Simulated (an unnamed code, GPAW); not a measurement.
# Polarisability and absorbance of two-dimensional SbP (model structure), part 2 of 2

A sheet has no bulk dielectric constant, so the results for SbP (model structure) are given per area. The cell was made here by substitution or stacking, whether or not such a phase is known. The cell is first relaxed with the unnamed code.

GPAW 26.7.0; DFT, LDA, plane-wave PAW (GPAW data sets), scalar-relativistic, RPA, optical limit.

So far: The structure; Relaxation.

## 3. Ground state

The self-consistent density comes first; it also tells whether there is a gap, which decides the occupations and the need for a Drude term.

This step: DFT, LDA, plane-wave PAW (GPAW data sets), scalar-relativistic, ground state (GPAW 26.7.0).

The cell differs from the one that the last finished run ended in (c 26.468 → 17.392 Å).

gs.py

```python
from ase import Atoms
from ase.dft.bandgap import bandgap
from gpaw import GPAW, PW, FermiDirac

atoms = Atoms(['Sb', 'P'],
              cell=[[3.648050726748, -0.000000000029, 0.000000000000],
                    [1.824025363399, 3.159304603644, 0.000000000000],
                    [0.000000000000, 0.000000000000, 17.392223070000]],
              scaled_positions=[[0.666666666667, 0.666666666667, 0.541063592300],
                                [0.000000000000, 1.000000000000, 0.458936407700]],
              pbc=[True, True, False])
atoms.calc = GPAW(mode=PW(500), xc='LDA', kpts={'size': (7, 7, 1), 'gamma': True},
                  occupations=FermiDirac(0.05), maxiter=150, txt='gs.txt')
print('energy (eV)', atoms.get_potential_energy())
print('Fermi level (eV)', atoms.calc.get_fermi_level())
print('valence electrons', atoms.calc.get_number_of_electrons())
print('gap (eV)', bandgap(atoms.calc, output=None)[0])
print('direct gap (eV)', bandgap(atoms.calc, direct=True, output=None)[0])
atoms.calc.write('gs.gpw')
```

Command:

```sh
OMP_NUM_THREADS=1 python gs.py
```

Numbers of over 12 decimals in the logs are rounded to 6 here.

Output:

```text
__  _  _
 | _ |_)|_||  |
 |__||  | ||/\| - 26.7.0

Versions:
  Python: 3.12.14
  ASE:    3.29.0
  Numpy:  2.5.5
  Scipy:  1.18.1
  Libxc:  7.0.0

Input parameters:
  mode=PW(ecut=500.0),
  kpts=MonkhorstPack(size=(7, 7, 1), gamma=True),
  maxiter=150,
  occupations=Occupations(name='fermi-dirac', width=0.05, fixmagmom=False),
  xc=XC(name='LDA')

Diagonalizing LCAO Hamiltonian
Converting LCAO to pw mode

           Sb

        P

Atoms  # Å, Bohr magnetons
|   | symbol |        x |        y |        z |    initial magnetic moments |
| 0 |     Sb | 3.648051 | 2.106203 | 9.410299 | ( 0.0000,  0.0000,  0.0000) |
| 1 |      P | 1.824025 | 3.159305 | 7.981924 | ( 0.0000,  0.0000,  0.0000) |

Unit cell  # Å
| periodic |        x |         y |         z |   lengths |    angles |
|      yes | 3.648051 | -0.000000 |  0.000000 |  3.648051 | 90.000000 |
|      yes | 1.824025 |  3.159305 |  0.000000 |  3.648051 | 90.000000 |
|       no | 0.000000 |  0.000000 | 17.392223 | 17.392223 | 60.000000 |

Number of symmetries: 6
Symmetry operations  # r_c * U_cc + t_c -> r_c
|   | kind |            matrix            |
| 0 |  E   |  1, 0, 0,  0, 1, 0,  0, 0, 1 |
| 1 |  σ   |  1,-1, 0,  0,-1, 0,  0, 0, 1 |
| 2 |  σ   |  0, 1, 0,  1, 0, 0,  0, 0, 1 |
| 3 |  C3  |  0,-1, 0,  1,-1, 0,  0, 0, 1 |
| 4 |  C3  | -1, 1, 0, -1, 0, 0,  0, 0, 1 |
| 5 |  σ   | -1, 0, 0, -1, 1, 0,  0, 0, 1 |

BZ-sampling:
  Number of BZ points: 49
  Number of IBZ points: 8

  Monkhorst-Pack size: [7, 7, 1]
  Monkhorst-Pack shift: [0, 0, 0]

K-points  # in reciprocal-cell coordinates
|   |                                coordinates |     weight |
| 0 | (  0.00000000,   0.00000000,   0.00000000) | 0.02040816 |
| 1 | (  0.14285714,   0.14285714,   0.00000000) | 0.12244898 |
| 2 | (  0.28571429,   0.14285714,   0.00000000) | 0.12244898 |
| 3 | (  0.28571429,   0.28571429,   0.00000000) | 0.12244898 |
| 4 | (  0.42857143,  -0.28571429,   0.00000000) | 0.12244898 |
| 5 | (  0.42857143,  -0.14285714,   0.00000000) | 0.12244898 |
| 6 | (  0.42857143,   0.28571429,   0.00000000) | 0.24489796 |
| 7 | (  0.42857143,   0.42857143,   0.00000000) | 0.12244898 |

Plane wave coefficients: 5151
Cutoff: 500.0 eV

Spin-components: 1 (collinear spins)
Bands:           13
Projectors:      11
Spin-degeneracy: 2
Datatype:        complex128

Parallelization:
  kpt:    1
  domain: 1
  band:   1

Density:
  Valence electrons: 20.0
  Components: 1
  Grid points: [20 20 90]
  Charge: 0.0  # |e|

Potential:
  Grid points: [20 20 90]

species:
  Sb:
    name:    Antimony
    id:
    Z:       51.0
    valence: 15
    core:    36
    charge:  0.0  # [|e|]
    compensation charges:
      type: gauss
      rc: 0.36  # [Å]
      lmax: 2
    cutoffs:
      filter: 2.23  # [Å]
      core: 2.23  # [Å]
    projectors
    | kind |    occ | energy [eV] | rcut [Å] |
    |   5s |  2.000 |     -13.069 |    1.154 |
    |   5p |  3.000 |      -4.994 |    1.233 |
    |   4d | 10.000 |     -33.564 |    1.196 |
    |    s |        |      14.142 |    1.154 |
    |    p |        |      22.217 |    1.233 |
    |    d |        |      -6.353 |    1.196 |

    Using partial waves for Sb as LCAO basis

  P:
    name:    Phosphorus
    id:
    Z:       15.0
    valence: 5
    core:    10
    charge:  0.0  # [|e|]
    compensation charges:
      type: gauss
      rc: 0.30  # [Å]
      lmax: 2
    cutoffs:
      filter: 1.69  # [Å]
      core: 1.81  # [Å]
    projectors
    | kind |    occ | energy [eV] | rcut [Å] |
    |   3s |  2.000 |     -14.015 |    0.953 |
    |   3p |  3.000 |      -5.596 |    0.953 |
    |    s |        |      13.197 |    0.953 |
    |    p |        |      21.615 |    0.953 |
    |    d |        |       0.000 |    0.953 |

    Using partial waves for P as LCAO basis

Reference energy: -185405.042113  # eV

eigensolver:
  PPCG
  Converge bands: occupied
  niter=2

density mixing:
  MSR1-Mixer
  Pratt-step length: 0.05
  Maximum mixing coefficient: 0.75
  Old densities: 10
  SVD Regularization: 0.005
  Good broyden scale: 1.0
  Trust region scale: 1.0
  Backstep threshold: 4.0
  History deletion threshold: 6.0
  Fourier metric: weight=20.0, sigma=0.015

occupation numbers:
  Fermi-Dirac:
    width: 0.0500  # eV

poisson solver:
  ecut: 4000.0  # eV

xc functional:
  name: None

convergence criteria:
- Maximum [total energy] change in last 3 cyles: 0.0005 eV / valence electron
- Maximum integral of absolute [dens]ity change: 0.0001 electrons / valence electron
- Maximum integral of absolute [eigenst]ate change: 4e-08 eV^2 / valence electron
maximum number of iterations: 150

SCF iterations
|iter     |      energy | eigst |  dens |
|iter:   1||  -10.752075 | +0.62 |       |
|iter:   2||  -10.709639 | -1.06 | -1.24 |
|iter:   3||  -10.586787 | -2.06 | -1.30 |
|iter:   4||  -10.561053 | -2.43 | -1.60 |
|iter:   5||  -10.560327 | -3.26 | -2.25 |
|iter:   6||  -10.560328c| -4.17 | -2.97 |
|iter:   7||  -10.560329c| -4.90 | -3.41 |
|iter:   8||  -10.560330c| -5.71 | -3.86 |
|iter:   9||  -10.560330c| -6.26 | -4.34c|
|iter:  10||  -10.560330c| -7.03 | -4.94c|
|iter:  11||  -10.560330c| -7.52c| -5.64c|

Converged in 11 steps
Energy contributions relative to reference atoms: (reference = -185405.042113)

Energy contributions:
  Kinetic:           7.183614
  Coulomb:          -7.954443
  Zero:              0.147691
  External:          0.000000
  Xc:               -9.937192
  Entropy:          -0.000000
  Spinorbit:         0.000000
  ----------------------------
  Free energy:     -10.560330
  Extrapolated:    -10.560330

dipole moment: (-12.293229, -7.097499, 0.058679)  # |e|*Ang

Fermi level: -2.144
Eigenvalues  # (at kpt = [0.000, 0.000, 0.000])
| band index |      eig [eV] | occ [0-2] |
|          0 |       -31.247 |     2.000 |
|        ... |               |           |
|          2 |       -31.161 |     2.000 |
|          3 |       -31.161 |     2.000 |
|          4 |       -31.146 |     2.000 |
|          5 |       -15.662 |     2.000 |
|          6 |        -9.300 |     2.000 |
|          7 |        -3.522 |     2.000 |
|          8 |        -2.933 |     2.000 |
|          9 |        -2.933 |     2.000 |
|         10 |        -0.498 |     0.000 |
|         11 |         0.803 |     0.000 |
|         12 |         0.803 |     0.000 |

Gap: 1.641 eV
Transition (v -> c):
  (s=0, k=0, n=9, [0.00, 0.00, 0.00]) -> (s=0, k=3, n=10, [0.29, 0.29, 0.00])
Direct/indirect transitions are different
Direct gap: 2.017 eV
Transition at: (s=0, k=3, n=9, [0.29, 0.29, 0.00])
vacuum-level: 2.749  # V

--- standard output ---
energy (eV) -10.560330
Fermi level (eV) -2.144120
valence electrons 20.0
gap (eV) 1.641393
direct gap (eV) 2.016786
```

This step gave:

```
energy                 : -10.56 eV
Fermi energy           : -2.144 eV
gap on the k-mesh      : 1.641 eV
direct gap on the mesh : 2.017 eV
electrons              : 20
```

There is a gap, 1.64 eV on this mesh (points off the mesh can give less), so no carriers' term is needed.

## 4. Bands for the response

At the fixed density, many empty bands are solved on the mesh of the response, since the spectrum sums over them.

This step: DFT, LDA, plane-wave PAW (GPAW data sets), scalar-relativistic, bands at fixed density (GPAW 26.7.0).

nscf.py

```python
from ase.dft.bandgap import bandgap
from gpaw import GPAW, FermiDirac

calc = GPAW('gs.gpw').fixed_density(kpts={'size': (24, 24, 1), 'gamma': True}, nbands=47, convergence={'bands': 41},
                                    occupations=FermiDirac(0.001), txt='nscf.txt')
print('gap (eV)', bandgap(calc, output=None)[0])
print('direct gap (eV)', bandgap(calc, direct=True, output=None)[0])
print('top band over the Fermi level (eV)', min(calc.get_eigenvalues(kpt=k)[40] for k in range(len(calc.get_ibz_k_points()))) - calc.get_fermi_level())
calc.write('full.gpw', mode='all')
```

Command:

```sh
OMP_NUM_THREADS=1 python nscf.py
```

Output:

```text
Diagonalizing LCAO Hamiltonian
Converting LCAO to pw mode
convergence criteria:
- Maximum integral of absolute [eigenst]ate change: 4e-08 eV^2 / valence electron
maximum number of iterations: 150

SCF iterations
|iter     |      energy | eigst |  dens |
|iter:   1||             | +3.62 |       |
|iter:   2||             | +2.29 |       |
|iter:   3||             | +1.53 |       |
|iter:   4||             | +0.74 |       |
|iter:   5||             | +0.13 |       |
|iter:   6||             | -0.59 |       |
|iter:   7||             | -1.22 |       |
|iter:   8||             | -1.92 |       |
|iter:   9||             | -2.52 |       |
|iter:  10||             | -3.21 |       |
|iter:  11||             | -3.77 |       |
|iter:  12||             | -4.42 |       |
|iter:  13||             | -4.98 |       |
|iter:  14||             | -5.60 |       |
|iter:  15||             | -6.09 |       |
|iter:  16||             | -6.59 |       |
|iter:  17||             | -6.97 |       |
|iter:  18||             | -7.34 |       |
|iter:  19||             | -7.62c|       |
SCF steps: 19
  __  _  _
 | _ |_)|_||  |
 |__||  | ||/\| - 26.7.0

Versions:
  Python: 3.12.14
  ASE:    3.29.0
  Numpy:  2.5.5
  Scipy:  1.18.1
  Libxc:  7.0.0

Input parameters:
  mode=PW(ecut=500.0),
  convergence={'bands': 41},
  gpts=array([20, 20, 90]),
  kpts=MonkhorstPack(size=(24, 24, 1), gamma=True),
  maxiter=150,
  nbands=47,
  occupations=Occupations(name='fermi-dirac', width=0.001, fixmagmom=False),
  parallel={},
  xc=XC(name='LDA')

--- standard output ---
gap (eV) 1.560175
direct gap (eV) 2.013535
top band over the Fermi level (eV) 16.977614
```

This step gave:

| Property | Result |
| --- | --- |
| gap on the k-mesh | 1.560 eV |
| direct gap on the mesh | 2.014 eV |

## 5. Dielectric function, RPA

Transitions between filled and empty bands, summed over the zone, give the optical response, so mesh, band count and broadening shape it.

The induced potential is part of this response.

This step: DFT, LDA, plane-wave PAW (GPAW data sets), scalar-relativistic, RPA, optical limit (GPAW 26.7.0).

df.py

```python
from gpaw.response.df import DielectricFunction

df = DielectricFunction('full.gpw', frequencies={'type': 'nonlinear', 'domega0': 0.03, 'omega2': 8},
                        ecut=30,
                        eta=0.1,
                        nbands=41,
                        truncation='2D',
                        txt='df.txt')
for direction in ['x', 'z']:
    df.get_polarizability(xc='RPA', direction=direction, filename=f'df_{direction}.csv')
```

Command:

```sh
OMP_NUM_THREADS=1 python df.py
```

Output:

```text
Using integrator: PointIntegrator
NonLinearFrequencyDescriptor(from 0.000 to 48.709 eV, 462 points)
Nonperiodic BCs:  [False False  True]
Using integrator: PointIntegrator
NonLinearFrequencyDescriptor(from 0.000 to 48.709 eV, 462 points)
Nonperiodic BCs:  [False False  True]

Calculating chi0 body with:
    Ground state adapter containing:
    Number of spins: 1
    Number of kpoints: 576
    Number of irreducible kpoints: 61
    Number of completely occupied states: 10
    Number of partially occupied states: 10

    Linear response parametrization:
    q_c: [0.0, 0.0, 0.0]
    Number of frequency points: 462
    Planewave cutoff: 30.0
    Number of bands: 41
    Number of planewaves: 81
    Broadening (eta): 0.1

Integrating chi0 body.

Symmetries of q_c:
    Direct symmetries (Uq -> q): 6
    Indirect symmetries (TUq -> q): 6
In total 12 allowed symmetries.

61 groups of equivalent kpoints. 89.409722% reduction.

Integral kind: spectral function

Calculating chi0 optical extensions with:
    Ground state adapter containing:
    Number of spins: 1
    Number of kpoints: 576
    Number of irreducible kpoints: 61
    Number of completely occupied states: 10
    Number of partially occupied states: 10

    Linear response parametrization:
    Number of frequency points: 462
    Planewave cutoff: 30.0
    Number of bands: 41
    Number of planewaves: 81
    Broadening (eta): 0.1
Integrating chi0 head and wings.

Symmetries of q_c:
    Direct symmetries (Uq -> q): 6
    Indirect symmetries (TUq -> q): 6
In total 12 allowed symmetries.

61 groups of equivalent kpoints. 89.409722% reduction.

Integral kind: spectral function wings
```

Read-outs, printed or worked out from the files:

* static polarisability along x: 4.584 Å
* strongest absorbance peak: 3.251 eV
* peak absorbance: 22.79 %

Some rows of df_x.csv (energy; Re and Im without local fields; Re and Im with them):

```text
0.000000, 5.174426, -0.000000, 4.583867, -0.000000
0.460735, 5.275093, 0.045025, 4.670220, 0.038602
0.943989, 5.634588, 0.109903, 4.977970, 0.093912
1.451455, 6.485859, 0.253670, 5.702391, 0.214707
1.984998, 8.897657, 1.547367, 7.728944, 1.244806
2.546682, 9.228614, 4.293546, 8.203026, 3.759236
3.138794, 7.513549, 16.239666, 6.709821, 12.810697
3.763875, -1.140387, 9.379363, -0.759554, 8.020607
4.424758, -2.971233, 5.559758, -2.237090, 4.832751
5.124608, -2.263192, 4.502515, -1.323031, 3.990140
5.866977, -3.142909, 2.385201, -2.589888, 2.708268
6.655862, -1.975040, 1.194986, -1.924360, 1.205328
7.495775, -1.750604, 0.976059, -1.640712, 1.041343
8.391833, -1.344431, 0.795411, -1.213184, 0.746661
9.349861, -1.003094, 0.627621, -0.871980, 0.537493
10.376517, -0.978440, 0.474219, -0.827180, 0.462266
11.479449, -0.852297, 0.247617, -0.765879, 0.310532
12.667487, -0.677503, 0.168325, -0.605456, 0.210105
13.950874, -0.530679, 0.119839, -0.488422, 0.142314
```

Values under the direct gap are tails of Lorentzian lines. Absorbance of the free sheet, E ∥ x against photon energy; read off at these points:

```csv
photon energy (eV),"absorbance of the free sheet, E ∥ x (%)"
0.00,0
0.50,0.0135
1.00,0.0653
1.50,0.224
2.00,1.69
2.50,5.71
3.00,16.3
3.26,22.8
3.50,15.5
3.81,16.5
4.00,11.9
4.50,11.0
5.00,10.9
5.27,12.8
5.50,11.4
6.00,8.17
6.50,4.84
7.00,4.52
7.50,4.72
8.00,3.97
8.50,3.64
9.00,2.55
9.50,3.12
10.00,3.28
10.50,3.05
11.00,2.67
11.50,2.19
12.00,1.82
12.50,1.80
13.00,1.76
13.50,1.26
14.00,1.23
14.50,1.15
```

Values under the direct gap are tails of Lorentzian lines. The Im polarisability per area by photon energy; read off at these points:

```csv
photon energy (eV),E ∥ x (Å),E ∥ z (Å)
0.00,0,0
0.50,0.0423,2.1e-4
1.00,0.103,4.4e-4
1.50,0.236,7.4e-4
2.00,1.35,0.00187
2.50,3.82,0.00383
3.00,10.4,0.00539
3.22,14.6,0.0104
3.50,8.34,0.0133
4.00,5.32,0.0109
4.50,4.34,0.0176
5.00,3.87,0.0397
5.50,3.70,0.0486
6.00,2.34,0.126
6.39,1.43,0.160
6.50,1.23,0.141
7.00,1.06,0.0721
7.50,1.04,0.0538
8.00,0.814,0.0395
8.50,0.699,0.0581
9.00,0.457,0.122
9.50,0.534,0.0964
10.00,0.533,0.123
10.50,0.471,0.126
11.00,0.392,0.140
11.50,0.306,0.176
12.00,0.243,0.192
12.50,0.231,0.224
13.00,0.217,0.263
13.50,0.149,0.263
14.00,0.140,0.320
14.50,0.126,0.398
```

The Re polarisability per area by photon energy:

```csv
photon energy (eV),E ∥ x (Å),E ∥ z (Å)
0.0,4.58,0.310
0.5,4.69,0.311
1.0,5.03,0.312
1.5,5.81,0.315
2.0,7.79,0.320
2.5,7.96,0.324
3.0,8.66,0.332
3.5,-2.17,0.333
4.0,-2.83,0.350
4.5,-2.27,0.361
5.0,-1.34,0.370
5.5,-2.82,0.408
6.0,-2.73,0.402
6.5,-2.18,0.307
7.0,-1.50,0.303
7.5,-1.64,0.324
8.0,-1.47,0.361
8.5,-1.30,0.399
9.0,-0.996,0.409
9.5,-0.861,0.397
10.0,-0.878,0.441
10.5,-0.807,0.409
11.0,-0.794,0.419
11.5,-0.761,0.454
12.0,-0.675,0.469
12.5,-0.624,0.486
13.0,-0.570,0.445
13.5,-0.526,0.492
14.0,-0.481,0.537
14.5,-0.432,0.482
```

The most distinct maxima of the absorbance of the free sheet, E ∥ x lie at 3.26 and 5.27 eV, the highest at 3.26 eV. 

## 6. Results

```json
{
 "static polarisability along x": "4.58 Å",
 "strongest absorbance peak": "3.25 eV",
 "peak absorbance": "22.8 %"
}
```

At this level (LDA, RPA) the SbP sheet has a static in-plane polarisability of 4.58 Å and absorbs 3.3 % of green light at normal incidence. In the base run the highest peak of the absorbance is 22.8 % of normally incident light, at 3.25 eV (E ∥ x, up to 15 eV). On the mesh the gap is 1.56 eV and the least direct gap 2.01 eV, so on this mesh the band edges lie at different points. Excitons and phonon-assisted transitions are missing; LDA gaps are as a rule too small, which pulls the onset down and the polarisability up. Spin-orbit coupling is left out although heavy atoms are present. The sum runs over mesh points, so small or evenly spaced maxima can still be ripples of the mesh. GPAW gives the polarisability directly, with the Coulomb interaction cut off across the sheet.

[Machine, clock and banner lines and Python warnings are left out of the logs.]

[Logs are printed without paths, hosts, clocks, repeated set-up lines and the standing remarks that a program may print on its own settings, such as how far it seeks lower states.]

[Hosts, paths, dates, database ids (printed as entryN), source tags and the programs' standing remarks are cut or masked in the printed files.]
